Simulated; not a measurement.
## AlN (F-43m): modes against uniaxial strain along [110]

Wanted: the shifts of the zone-centre modes of AlN (F-43m) with strain.

Program: an electronic-structure code. Level of theory: DFT PBE, scalar-relativistic, plane waves, PAW; PAW set soft_1. Results are calculated unless marked as measured.

This is a report of a sequence of runs, with most program output left out.

## (1) Set-up

It takes space group F-43m (No. 216, cubic). Conventional cell: a = 4.368 Å, b = 4.368 Å, c = 4.368 Å, α = 90.00°, β = 90.00°, γ = 90.00°. Nearest to N lie 4 Al at 1.89 Å. Nearest to Al lie 4 N at 1.89 Å. Farther neighbours and most contacts between anions are not listed.

## (2) Bringing the structure to rest

Harmonic phonons are second derivatives at a point where the forces vanish, and they are wanted at zero stress, so atoms and cell are relaxed first.

input.yaml

```yaml
crystal:
  lattice:
    - [0.0, 2.1839935596, 2.1839935596]
    - [2.1839935596, 0.0, 2.1839935596]
    - [2.1839935596, 2.1839935596, 0.0]
  atoms:
    - { symbol: "N", position: [0.25, 0.25, 0.25] }
    - { symbol: Al, position: [0.0, 0.0, 0.0] }
kpoints:
  mp_grid: { grid: [10, 10, 10] }
hamiltonian:
  xc: pbe
  pseudopotentials: { kind: paw, paw: { folder: soft_1 } }
scf:
  occupations: { method: gaussian, width: 0.02 }
output:
  forces: true
  stress: true
  eigenvalues: true
relax:
  adjacent_minimum: "off"
  f_tol: 0.005
  max_steps: 80
  cell: { stress_tol: 0.05 }
```

On the command line:

```
$ dft run input.yaml --threads 4 --pin off --max-ram 10240MiB --backend cpu --events-out ev --progress --plain --runs-dir out
```

The job ended after 2.1 s (4 threads of Arm Neoverse V2, shared host; peak memory 0.28 GiB).

Relaxation path:

```
step  energy less that of the first step (eV)  largest force component (eV/Å)  pressure (GPa)  volume (Å³)
   1                                   0.0000                          0.0000            4.78        20.83
   2                                  -0.0050                          0.0000            2.34        21.08
   3                                  -0.0064                          0.0000            0.07        21.32
   4                                  -0.0064                          0.0000            0.00        21.32
  5*                                  -0.0073                          0.0000            0.09        21.32
   6                                  -0.0073                          0.0000            0.00        21.33
  7*                                  -0.0073                          0.0000            0.00        21.33
```

Relaxation steps marked * repeat the geometry before them on a plane-wave basis chosen anew for their cell, so energy and pressure can jump there.

The run keeps the 24 symmetry operations that it works with, so distortions that break them were not tested.

```csv
"conventional cell, symmetrised",before,after,change
a (Å),4.368,4.403,+0.8 %
b (Å),4.368,4.403,+0.8 %
c (Å),4.368,4.403,+0.8 %
volume (Å³/atom),10.42,10.67,+2.4 %
```

Final coordinates:

```
N Al
1.0
     0.00000    2.20126    2.20126
     2.20126    0.00000    2.20126
     2.20126    2.20126    0.00000
N Al
1 1
Direct
  0.25000 0.25000 0.25000
  0.00000 0.00000 0.00000
```

This step gave:

```
pressure          : 0.001857 GPa
gap on the k-mesh : 3.311 eV
volume per atom   : 10.67 Å³
```

In this step the volume went from 10.42 to 10.67 Å³/atom.

## (3) Tight relaxation

Phonons need small forces and stress, so the relaxation is finished with tight tolerances on 12×12×12 k points.

input.yaml, the sections that differ from step 2:

```yaml
crystal:
  lattice:
    - [0.0, 2.2012582252, 2.2012582252]
    - [2.2012582252, 0.0, 2.2012582252]
    - [2.2012582252, 2.2012582252, 0.0]
  atoms:
    - { symbol: "N", position: [0.25, 0.25, 0.25] }
    - { symbol: Al, position: [0.0, 0.0, 0.0] }
kpoints:
  mp_grid: { grid: [12, 12, 12] }
scf:
  occupations: { method: fixed }
relax:
  adjacent_minimum: "off"
  f_tol: 0.001
  max_steps: 60
  cell: { stress_tol: 0.01 }
# hamiltonian, output: as in step 2
```

Run time: 0.98 s. Hardware: 4 threads; peak memory 0.28 GiB.

Little changed from the start: no atom moved by 0.005 Å and no cell edge by 0.1 %.

This step gave:

```yaml
pressure: -6.41e-4 GPa
```

The forces vanish by symmetry and the pressure is -0.001 GPa, within the tolerances set. The cell now holds 10.67 Å³/atom.

## (4) Zone-centre response at rest

The modes at rest are the reference of the series, and the response to a field gives the dielectric tensor and the Born charges.

input.yaml: that of step 3 with these lines changed.

```diff
@@ -16,9 +16,6 @@
 output:
-  forces: true
-  stress: true
   eigenvalues: true
-relax:
-  adjacent_minimum: "off"
-  f_tol: 0.001
-  max_steps: 60
-  cell: { stress_tol: 0.01 }
+phonons:
+  method: dfpt
+  dielectric: true
+  rigid_motions: translations
```

Wall time 4.7 s (4 threads); peak memory 0.43 GiB.

This step gave:

* sum-rule residual before enforcement: 5.58e-5 eV/Å²
* miss of the charge sum rule: 1.13e-5 e
* point group: -43m
* highest optical mode at the zone centre (no LO-TO term): 635.4 cm⁻¹
* lowest optical zone-centre mode: 635.4 cm⁻¹
* mean high-frequency dielectric constant: 4.623
* largest Born charge (third of the trace): -2.548 e
* mean static dielectric constant: 8.648
* top of the zone-centre spectrum with the field: 868.9 cm⁻¹

Without the LO-TO term. Patterns of degenerate modes are one choice out of their space. The modes at Γ (shares of kinetic energy by element, %):

```csv
mode,frequency (cm⁻¹),symmetry,N %,Al %
1,0.0,acoustic,34,66
2,0.0,acoustic,34,66
3,0.0,acoustic,34,66
4,635.4,T2,66,34
5,635.4,T2,66,34
6,635.4,T2,66,34
```

Displacements in mode 4 (635.4 cm⁻¹), the largest set to 1:
```
N1   0.00  1.00 -0.50
Al2  0.00 -0.52  0.26
```

Optical modes at the zone centre, without and with the macroscopic field of the longitudinal modes; each column is sorted by frequency, so a row need not hold one and the same mode. Modes with and without the field, by row:

```
rank among optical modes  no field (cm⁻¹)  q along (1, 0, 0) (cm⁻¹)
                       1            635.4                     635.4
                       2            635.4                     635.4
                       3            635.4                     868.9
```

Born charge (rows field, columns displacement) (e), principal values of the symmetric part by kind of site:

| atom | atoms with these values | low | middle | high | mean |
| --- | --- | --- | --- | --- | --- |
| N1 | 1 | -2.55 | -2.55 | -2.55 | -2.55 |
| Al2 | 1 | 2.55 | 2.55 | 2.55 | 2.55 |

In full for N1:

```
-2.55  0.00  0.00
 0.00 -2.55  0.00
 0.00  0.00 -2.55
```

High-frequency dielectric tensor:

```
4.62 0.00 0.00
0.00 4.62 0.00
0.00 0.00 4.62
```

Static dielectric tensor (ions relaxed, fixed cell):

```
8.65 0.00 0.00
0.00 8.65 0.00
0.00 0.00 8.65
```

Transverse modes. Infrared lines, with heights relative to the strongest:

```csv
position (cm⁻¹),label,relative intensity
635,T2,100
```

Before it was imposed, the acoustic sum rule was missed by 5.6e-5 eV/Å² and the charge sum rule by 1.1e-5 e. Small misses are needed for a sound result but don't prove that mesh and cutoff are converged. The lowest optical mode is real, 635 cm⁻¹.

## (5) A member of the series: uniaxial strain of +4 % along [110]

The cell takes a uniaxial strain of +4 % along [110]. The strained length and the angles are held, while the rest of the cell and the atoms relax.

input.yaml, the sections that differ from step 4:

```yaml
crystal:
  lattice:
    - [0.0393551187, 2.2499534356, 2.1593622408]
    - [2.2499534356, 0.0393551187, 2.1593622408]
    - [2.2893085544, 2.2893085544, 1.0e-10]
  atoms:
    - { symbol: "N", position: [0.2483041647, 0.2483041647, 0.2516958353] }
    - { symbol: Al, position: [0.0016958353, 0.0016958353, -0.0016958353] }
  conventional_axes: [[0, 0, 1], [1, -1, 0], [1, 1, -1]]
output:
  forces: true
  stress: true
  eigenvalues: true
relax:
  adjacent_minimum: "off"
  f_tol: 0.001
  max_steps: 60
  cell: { stress_tol: 0.01, fix: [a, angles] }
# kpoints, hamiltonian, scf: as in step 4
# phonons: removed
```

Run time: 8.2 s. Hardware: 4 threads; peak memory 0.38 GiB; 31 s of CPU time.

Step by step:

```
step  energy less that of the first step (eV)  largest force component (eV/Å)  pressure (GPa)  volume (Å³)
   1                                   0.0000                          0.0599           -4.51        21.86
   2                                  -0.0006                          0.0465           -4.05        21.80
   3                                  -0.0010                          0.0087           -3.63        21.74
   4                                  -0.0010                          0.0000           -3.64        21.74
  5*                                  -0.0008                          0.0000           -3.66        21.74
   6                                  -0.0008                          0.0000           -3.64        21.74
  7*                                  -0.0008                          0.0000           -3.64        21.74
```

Relaxation steps marked * repeat the geometry before them on a plane-wave basis chosen anew for their cell, so energy and pressure can jump there.

Forces are held to the 4 operations that the run works with; a distortion that breaks them can't arise in this run.

| conventional cell, symmetrised | before | after | change |
| --- | --- | --- | --- |
| a (Å) | 3.126 | 3.131 | +0.2 % |
| b (Å) | 3.238 | 3.238 | +0.0 % |
| c (Å) | 4.319 | 4.288 | -0.7 % |
| volume (Å³/atom) | 10.93 | 10.87 | -0.5 % |

Final coordinates:

```cif
data_structure
_symmetry_space_group_name_H-M 'P 1'
_symmetry_Int_Tables_number 1
_cell_length_a 3.1095
_cell_length_b 3.1095
_cell_length_c 3.2376
_cell_angle_alpha 58.628
_cell_angle_beta 58.628
_cell_angle_gamma 60.459
_cell_volume 21.74
loop_
_atom_site_label
_atom_site_type_symbol
_atom_site_fract_x
_atom_site_fract_y
_atom_site_fract_z
_atom_site_occupancy
N1 N 0.24775 0.24775 0.25225 1
Al2 Al 0.00225 0.00225 0.99775 1
```

Numbers from this step:

| Quantity | Value |
| --- | --- |
| pressure | -3.641 GPa |
| gap on the k-mesh | 3.032 eV |
| volume per atom | 10.87 Å³ |

The largest force component left is 0.0045 meV/Å.

## (6) Modes of this member: uniaxial strain of +4 % along [110]

The zone-centre modes follow for uniaxial strain of +4 % along [110].

input.yaml, the sections that differ from step 5:

```yaml
crystal:
  lattice:
    - [0.0376558559, 2.2516526984, 2.1442462238]
    - [2.2516526984, 0.0376558559, 2.1442462238]
    - [2.2893085544, 2.2893085544, 1.0e-10]
  atoms:
    - { symbol: "N", position: [0.2477498726, 0.2477498726, 0.2522501274] }
    - { symbol: Al, position: [0.0022501274, 0.0022501274, -0.0022501274] }
output:
  eigenvalues: true
phonons:
  method: dfpt
# kpoints, hamiltonian, scf: as in step 5
# relax: removed
```

The job ended after 6.6 s (4 threads; peak memory 0.49 GiB; 24 s of CPU time).

This step gave:

```yaml
sum_rule_residual_before_enforcement: 2.98e-5 eV/Å²
point_group: mm2
highest_optical_mode_at_the_zone_centre_no_lo_to_term: 637.7 cm⁻¹
lowest_optical_zone_centre_mode: 602.6 cm⁻¹
```

Without the LO-TO term. Patterns of degenerate modes are one choice out of their space. Modes at Γ, with each element's share of the kinetic energy:

```csv
mode,frequency (cm⁻¹),symmetry,N %,Al %
1,0.0,acoustic,34,66
2,0.0,acoustic,34,66
3,0.0,acoustic,34,66
4,602.6,A1,66,34
5,605.1,B2,66,34
6,637.7,B1,66,34
```

Displacements in mode 4 (602.6 cm⁻¹), the largest set to 1:
```
N1   0.00  0.00  1.00
Al2  0.00  0.00 -0.52
```

Displacements in mode 5 (605.1 cm⁻¹), the largest set to 1:
```
N1   1.00  1.00  0.00
Al2 -0.52 -0.52  0.00
```

Without the LO-TO term the lowest optical mode is real, 603 cm⁻¹, and the highest lies at 637.7 cm⁻¹.

## (7) Relaxation of a member: uniaxial strain of -4 % along [110]

The cell takes a uniaxial strain of -4 % along [110]. The strained length and the angles are held, while the rest of the cell and the atoms relax.

input.yaml, the sections that differ from step 6:

```yaml
crystal:
  lattice:
    - [-0.0399754056, 2.1531833017, 2.2386038861]
    - [2.1531833017, -0.0399754056, 2.2386038861]
    - [2.113207896, 2.113207896, 0.0]
  atoms:
    - { symbol: "N", position: [0.2517782074, 0.2517782074, 0.2482217926] }
    - { symbol: Al, position: [-0.0017782074, -0.0017782074, 0.0017782074] }
  conventional_axes: [[0, 0, 1], [1, -1, 0], [1, 1, -1]]
output:
  forces: true
  stress: true
  eigenvalues: true
relax:
  adjacent_minimum: "off"
  f_tol: 0.001
  max_steps: 60
  cell: { stress_tol: 0.01, fix: [a, angles] }
# kpoints, hamiltonian, scf: as in step 6
# phonons: removed
```

Wall time 10 s (4 threads); peak memory 0.37 GiB; 38 s of CPU time.

Step by step:

```
step  energy less that of the first step (eV)  largest force component (eV/Å)  pressure (GPa)  volume (Å³)
   1                                   0.0000                          0.1026            5.61        20.75
   2                                  -0.0005                          0.0751            5.10        20.79
   3                                  -0.0007                          0.0146            4.65        20.83
   4                                  -0.0007                          0.0002            4.65        20.83
   5                                  -0.0007                          0.0003            4.66        20.83
   6                                  -0.0007                          0.0000            4.65        20.83
  7*                                  -0.0008                          0.0000            4.67        20.83
   8                                  -0.0008                          0.0000            4.65        20.83
  9*                                  -0.0008                          0.0000            4.65        20.83
```

Relaxation steps marked * repeat the geometry before them on a plane-wave basis chosen anew for their cell, so energy and pressure can jump there.

The run keeps the 4 symmetry operations that it works with, so distortions that break them were not tested.

| conventional cell, symmetrised | before | after | change |
| --- | --- | --- | --- |
| a (Å) | 2.989 | 2.989 | -0.0 % |
| b (Å) | 3.102 | 3.098 | -0.1 % |
| c (Å) | 4.477 | 4.500 | +0.5 % |
| volume (Å³/atom) | 10.38 | 10.42 | +0.4 % |

Final coordinates:

```xyz
2
Lattice="-0.0388 2.1520 2.2502 2.1520 -0.0388 2.2502 2.1132 2.1132 0.0000" Properties=species:S:1:pos:R:3 pbc="T T T"
N     1.0566    1.0566    1.1358
Al    0.0000    0.0000   -0.0108
```

This step gave:

| Item | Value |
| --- | --- |
| pressure | 4.654 GPa |
| gap on the k-mesh | 3.008 eV |
| volume per atom | 10.42 Å³ |

The largest force component left is 0.018 meV/Å.

## (8) Modes of this member: uniaxial strain of -4 % along [110]

The zone-centre modes follow for uniaxial strain of -4 % along [110].

input.yaml, the sections that differ from step 7:

```yaml
crystal:
  lattice:
    - [-0.0387557769, 2.151963673, 2.2501574862]
    - [2.151963673, -0.0387557769, 2.2501574862]
    - [2.113207896, 2.113207896, 0.0]
  atoms:
    - { symbol: "N", position: [0.2523927993, 0.2523927993, 0.2476072007] }
    - { symbol: Al, position: [-0.0023927993, -0.0023927993, 0.0023927993] }
output:
  eigenvalues: true
phonons:
  method: dfpt
# kpoints, hamiltonian, scf: as in step 7
# relax: removed
```

The job ended after 6.4 s (4 threads; peak memory 0.48 GiB).

Numbers from this step:

- sum-rule residual before enforcement: 4.17e-5 eV/Å²
- highest optical mode at the zone centre (no LO-TO term): 669.6 cm⁻¹
- lowest optical zone-centre mode: 637.0 cm⁻¹

Without the LO-TO term. Patterns of degenerate modes are one choice out of their space. The modes at Γ (shares of kinetic energy by element, %):

```csv
mode,frequency (cm⁻¹),symmetry,N %,Al %
1,0.0,acoustic,34,66
2,0.0,acoustic,34,66
3,0.0,acoustic,34,66
4,637.0,B2,66,34
5,656.8,B1,66,34
6,669.6,A1,66,34
```

Without the LO-TO term the lowest optical mode is real, 637 cm⁻¹, and the highest lies at 669.6 cm⁻¹.

Between step 4 and this run (strain -4 %) the value for the highest optical mode at the zone centre (no LO-TO term) moves from 635 cm⁻¹ to 670 cm⁻¹ (+5 %).

## (9) The series together

The members are set side by side, also those not shown above.

Stress is positive in compression; energies are extrapolated to zero smearing, and E0 is that at rest; the edges not held and the atoms are relaxed in each cell. State of the crystal along the series:

| strain (%) | stress along the axis (GPa) | free strain along [-110] (%) | free strain along [001] (%) | E - E0 (meV/atom) | gap on mesh (eV) |
| --- | --- | --- | --- | --- | --- |
| -4 | 13.96 | -0.4788 | 2.221 | 18.06 | 3.008 |
| -3 | 10.16 | -0.3679 | 1.697 | 9.92 | 3.093 |
| -2 | 6.57 | -0.2514 | 1.152 | 4.301 | 3.171 |
| -1 | 3.188 | -0.1287 | 0.5867 | 1.046 | 3.244 |
| 0 | -6.41e-4 | 0 | 0 | 0 | 3.311 |
| 1 | -2.998 | 0.1352 | -0.6093 | 0.9946 | 3.242 |
| 2 | -5.814 | 0.2767 | -1.244 | 3.911 | 3.172 |
| 3 | -8.454 | 0.4243 | -1.903 | 8.609 | 3.102 |
| 4 | -10.92 | 0.5787 | -2.59 | 14.95 | 3.032 |

Without the LO-TO term; optical modes are counted from below at rest and tracked from member to member by their patterns, and modes that stay within 0.3 cm⁻¹ of each other stand once; labels, where given, are those at rest; the edges not held and the atoms are relaxed in each cell. Optical modes along the series:

```
strain (%)  optical mode 1 T2, moving along [001] (cm⁻¹)  optical mode 2 T2, moving along [110] (cm⁻¹)  optical mode 3 T2, moving along [-110] (cm⁻¹)
        -4                                         669.6                                         656.8                                            637
        -3                                         660.9                                         652.3                                          636.2
        -2                                         652.3                                         647.3                                          635.7
        -1                                         643.8                                         641.6                                          635.4
         0                                         635.4                                         635.4                                          635.4
         1                                           627                                         628.6                                          635.6
         2                                         618.8                                         621.2                                            636
         3                                         610.6                                         613.4                                          636.8
         4                                         602.6                                         605.1                                          637.7
```

Value and slope at zero strain of a cubic (a lower polynomial where under five rows exist) through the rows within 2 % of rest. Slopes at rest:

```
                                  mode  frequency (cm⁻¹)  shift per percent of strain (cm⁻¹)  shift per GPa of compressive stress (cm⁻¹)
 optical mode 1 T2, moving along [001]             635.4                                -8.4                                        2.72
 optical mode 2 T2, moving along [110]             635.4                               -6.53                                        2.11
optical mode 3 T2, moving along [-110]             635.4                                0.09                                       -0.03
```

## (10) What came out

- members: 9
- highest optical mode at the zone centre (no LO-TO term), at rest: 635.4 cm⁻¹
- Young’s modulus along [110]: 309 GPa
- optical mode 1 T2, moving along [001], shift per percent: -8.40 cm⁻¹
- optical mode 2 T2, moving along [110], shift per percent: -6.53 cm⁻¹
- optical mode 3 T2, moving along [-110], shift per percent: 0.09 cm⁻¹

In words: The stress changes by 3.09 GPa for each percent, a Young’s modulus of 309 GPa along [110]. For each percent the free edges respond with 0.13 % along [-110] and -0.60 % along [001]. The strain lowers the symmetry: the level at 635.4 cm⁻¹ splits, into 669.6, 656.8 and 637.0 cm⁻¹ at -4 %. Within 2 % of rest optical mode 3 T2, moving along [-110] bends away from a straight line, so a single slope holds only near rest. The fastest shift in the table of slopes is -8.4 cm⁻¹ for each percent (optical mode 1 T2, moving along [001]), or 2.7 cm⁻¹ for each GPa of compressive stress. For small strain, the measured shift of a line that Raman or infrared light can see, divided by its slope, estimates the stress, if the state of stress is of this kind. For infrared-active modes these slopes hold for the transverse lines; longitudinal ones carry the field and shift otherwise. These are harmonic frequencies at zero temperature: anharmonic shifts, linewidths and thermal expansion are left out. Only the zone centre was solved, so an instability at another wavevector cannot show here.

[Logs are printed without paths, hosts, clocks, repeated set-up lines and the standing remarks that a program may print on its own settings, such as how far it seeks lower states.]

[Hosts, paths, dates, database ids (printed as entryN), source tags and the programs' standing remarks are cut or masked in the printed files.]
